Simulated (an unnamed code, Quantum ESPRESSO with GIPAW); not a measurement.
# YOF: from the crystal structure to its NMR spectrum, part 2 of 2

What would the 19F NMR spectrum of YOF look like, and which site gives which line?

Quantum ESPRESSO with GIPAW; PBE.

So far. Step 3 (GIPAW: job nmr): An axis of order three or more runs through Y, F and O, so two principal values coincide and the skew is ±1. In this run the largest span among the lighter atoms is that of O (site symmetry -4m2), with principal values -200.4, -200.4 and -186.2 ppm.

### 4. Quadrupolar couplings

Level of this step: DFT, PBE, plane-wave PAW, default files, scalar-relativistic, field gradients (unnamed code).

17O has a quadrupole moment, which couples to the field gradient and broadens the lines. The gradient is a property of the ground-state density and needs no response; it is taken from a second code that counts the whole PAW charge. C_Q = eQV_zz/h, with Q = -0.02558 barn for 17O.

This step: DFT, PBE, plane-wave PAW, default files (PAW set soft_2), scalar-relativistic, field gradients (unnamed code), on the same atoms.

input.yaml reads:

```yaml
crystal:
  lattice:
    - [3.83226895, 0.0, 0.0]
    - [0.0, 3.83226895, 0.0]
    - [0.0, 0.0, 5.44665878]
  atoms:
    - { symbol: "Y", position: [0.0, 0.5, 0.2890043134] }
    - { symbol: "Y", position: [0.5, 0.0, 0.7109956866] }
    - { symbol: F, position: [0.0, 0.0, 0.0] }
    - { symbol: F, position: [0.5, 0.5, 0.0] }
    - { symbol: O, position: [0.5, 0.5, 0.5] }
    - { symbol: O, position: [0.0, 0.0, 0.5] }
kpoints:
  mp_grid: { grid: [5, 5, 3] }
scf:
  occupations: { method: fixed }
hamiltonian:
  xc: pbe
output:
  forces: false
  stress: false
  efg: { quadrupole_moments_barn: { O: -0.02558 } }
  write_density: true
  write_potential: true
  elf: true
  volumetric_format: npy
```

Run with:

```bash
$ dft run input.yaml --threads 2 --pin off --max-ram 4096MiB --backend cpu --events-out ev --progress --plain --runs-dir out
```

Output:

```text
[... set-up, SCF cycles and energies left out ...]
--- PAW observables at the nuclei: V_zz in 10²¹ V/m², potentials from the cell's mean, atoms counted from 1 ---
  atom   1  Y  V_zz =    +3.888766   η = 0.0000   by run symmetry: allowed
  atom   2  Y  V_zz =    +3.888766   η = 0.0000   by run symmetry: allowed
  atom   3  F  V_zz =    -0.270921   η = 0.0000   by run symmetry: allowed
  atom   4  F  V_zz =    -0.270921   η = 0.0000   by run symmetry: allowed
  atom   5  O  V_zz =    +0.089805   η = 0.0000   by run symmetry: allowed   C_q = -0.0555 MHz
  atom   6  O  V_zz =    +0.089805   η = 0.0000   by run symmetry: allowed   C_q = -0.0555 MHz
--- Band table (eV; the first three rows and the last of 12) ---
  k-point 0: bands = ["-31.6012", "-31.5155", "-14.5436", "-13.6124", "-11.9658", "-11.6809", "-11.6809", "-11.4875", "-11.4371", "-11.4371", "-7.1375", "-6.8360", "3.3548", "3.5834", "3.5834", "3.8646", "5.3921", "5.3921", "5.9123", "5.9123", "6.7912", "7.3257", "8.0618", "8.0618", "13.4389", "14.0536", "14.0606", "14.5268", "15.7835", "15.8387"]
  k-point 1: bands = ["-31.5923", "-31.5246", "-14.5155", "-13.6098", "-12.2716", "-11.6565", "-11.6565", "-11.4626", "-11.4626", "-11.1541", "-7.1578", "-6.9217", "3.6402", "3.6402", "3.8719", "4.3204", "5.1336", "5.1336", "6.0023", "6.0731", "6.0731", "6.6203", "8.1490", "8.1490", "13.9631", "14.2372", "14.2868", "15.0705", "15.4896", "16.6035"]
  k-point 2: bands = ["-31.5875", "-31.5181", "-14.4642", "-13.7529", "-12.2381", "-11.8160", "-11.6516", "-11.4663", "-11.4540", "-11.2396", "-6.9734", "-6.7689", "3.5214", "3.7412", "3.8262", "3.9401", "5.1771", "5.1958", "5.9128", "5.9896", "6.9839", "7.2759", "7.6531", "7.9044", "14.0599", "14.0628", "14.3511", "14.7116", "15.5499", "16.0259"]
  k-point 11: bands = ["-31.5322", "-31.5257", "-14.2511", "-14.1725", "-12.4452", "-12.3604", "-11.6776", "-11.6238", "-11.2837", "-11.2824", "-6.3457", "-6.3414", "3.3581", "3.4825", "4.3704", "4.4266", "5.3573", "5.5409", "5.5569", "5.7420", "7.3384", "7.4113", "7.7142", "8.1287", "13.6961", "13.9436", "15.2035", "15.4281", "15.4391", "15.5000"]

[the lines on potentials at the nuclei are left out]
```

Elapsed: 1.4 s, on 2 threads of Arm Neoverse V2, shared host; peak memory 0.38 GiB.

gipaw.x (job efg) gives them too; on PAW files it lacks the augmentation charge of neighbouring atoms. V_zz in 10²¹ V/m²:

| site | unnamed code | gipaw.x | η_Q, first | η_Q, second |
| --- | --- | --- | --- | --- |
| Y | 3.889 | 3.851 | 0.00 | 0.00 |
| F | -0.271 | -0.693 | 0.00 | 0.00 |
| O | 0.090 | 0.571 | 0.00 | 0.00 |

Among gradients over 0.05 the ratio is farthest from one on O, by 535 %; the first column is used below.

Among nuclei of half-integer spin the second-order effect is largest for 17O on O (spin 5/2, C_Q -0.06 MHz): at 9.4 T it moves the centre of gravity of the MAS line by -0.0063 ppm from δ_iso, and by a quarter of that at twice the field, by δ_Q = −(3/40)(C_Q/ν0)²(1 + η²/3)[I(I+1) − 3/4]/[I²(2I−1)²] × 10⁶ ppm with ν0 = 54.3 MHz.

### 5. Sites, surroundings and shifts

Spectra are read against a reference compound, and shifts rise as shieldings fall. A slope other than one corrects for the functional's tendency to overstate or understate differences of shielding.

To turn shieldings into shifts, lines fitted to measured solids are used. 19F: δ = (115.5 − σ) / 1.179, zero at CFCl3, fitted to 7 measured values, from BaF2, CdF2, KF, LiF, MgF2, NaF and ZnF2, with a scatter of 6.5 ppm r.m.s. (CaF2 fall off this line, as semilocal functionals put their cations' empty d or f shells too low, and are left out), on σ without the shape term. Kinds of site that fitted badly were split off after the misses were seen, so the scatter is that of the points kept.

Covalently bonded atoms count as neighbours within 1.18 times the sum of their radii. Otherwise a cation's neighbours lie within 1.2 times its shortest bond (1.3 for large cations, each anion's radius taken off where they differ), and an anion's are the cations that count it.

| site | atom no. | atoms in cell | surroundings | bonds (Å) | δ_iso (ppm) | C_Q (MHz) | η_Q |
| --- | --- | --- | --- | --- | --- | --- | --- |
| Y | 1 | 2 | YF4O4 | 2.23 to 2.48 | - | - | - |
| F | 3 | 2 | bound to Y4 | 2.480 | -94.3 | - | - |
| O | 5 | 2 | bound to Y4 | 2.234 | - | -0.06 | 0.00 |

Simulated spectrum, 19F MAS at 25 kHz, 9.4 T (376.7 MHz), lines broadened by 2 ppm; rigid lattice, with dipolar and J couplings left out: a single narrow line at -94.3 ppm.

Simulated spectrum: 17O static powder, 7.05 T (40.7 MHz), central transition to second order, lines broadened by 1.5 ppm; the axis counts ppm from the isotropic position of O, as −Δσ; rigid lattice, with dipolar and J couplings and satellite transitions left out.

offset (ppm), intensity and a bar:
```
     11.3       0.00 
     10.5       0.00 
      9.6       0.01 
      8.8       0.01 
      8.0       0.01 
      7.1       0.02 #
      6.3       0.06 ##
      5.5       0.30 #########
      4.7       0.90 ###########################
      4.3       1.00 ##############################
      3.8       0.91 ###########################
      3.0       0.67 ####################
      2.2       0.54 ################
      1.3       0.46 ##############
      0.5       0.42 ############
     -0.3       0.38 ###########
     -1.1       0.35 ###########
     -2.0       0.33 ##########
     -2.8       0.31 #########
     -3.6       0.29 #########
     -4.5       0.28 ########
     -5.3       0.27 ########
     -6.1       0.26 ########
     -6.9       0.25 #######
     -7.8       0.23 #######
     -8.6       0.21 ######
     -9.4       0.12 ####
    -10.3       0.03 #
    -11.1       0.01 
    -11.9       0.00 
    -12.7       0.00 
    -13.5       0.00 
    -14.4       0.00 
    -15.2       0.00 
    -16.0       0.00
```

Most prominent maxima (ppm: height): 4.3: 1.00.

### 6. Other settings and structures

Each row names what was changed: the structure as given shows what the relaxation did; another mesh tests the sampling of the zone; another cutoff tests the basis; the other centring of the mesh tests the sampling.

Changes of σ_iso (ppm) against the run above (PBE, cutoffs 55 and 330 Ry, mesh 4×4×3). A run is marked as doubtful where the f-sum miss passes 0.015 electrons, or that much for each three atoms in larger cells (with Tl, Pb, Hg, Bi or Sn a third of that, or a mesh spacing over 0.26 Å⁻¹), or where the susceptibility is unphysically large.

| run | f-sum miss | Y | F | O |
| --- | --- | --- | --- | --- |
| structure as given | 0.0050 | +0.2 | -0.2 | -0.1 |
| mesh 2×2×2 (marked) | 0.50 | -38.1 | +83.7 | -65.9 |
| cutoffs 70 and 420 Ry | 0.0048 | +0.9 | -0.1 | +0.5 |
| mesh through Γ | 0.014 | -0.8 | -1.5 | +0.2 |

The largest move is +83.7 ppm, on F, from mesh 2×2×2.

### 7. Results

- 19F shift: -94.3 ppm
- 17O shielding without shape term: -195.7 ppm
- 17O size of C_Q: 0.06 MHz
- 89Y shielding without shape term: 2546.1 ppm

What this shows: 19F has one site (bound to Y4), with isotropic shift -94.3 ppm. Going to cutoffs 70 and 420 Ry changes no isotropic shielding by more than 0.87 ppm, so the main run is converged in that respect. A finer mesh was not carried through on these files; the other centring of the mesh moves shieldings by 1.5 ppm at most, a guide to the sampling error. The scalar-relativistic files are used with non-relativistic response operators, which weighs most on the heavy atoms' own shieldings. This build of gipaw.x prints that it is not audited and that its numbers are no references by themselves. It also reports spline_ps as false although the input sets it; why was not traced. Without spin-orbit coupling, gradients at and beside the heavy atoms are unsure.

[Banner, clock, file and message-heading lines were taken out of the pw.x and gipaw.x logs.]

[Logs are printed without paths, hosts, clocks, repeated set-up lines and the standing remarks that a program may print on its own settings, such as how far it seeks lower states.]

[Hosts, paths, dates, database ids (printed as entryN), source tags and the programs' standing remarks are cut or masked in the printed files.]

[Where no reference line passes its bar on scatter, no shift is given, so a measured shift of this compound may stand uncompared.]

[This study's Quantum ESPRESSO runs used a patched development version (8.0dev).]
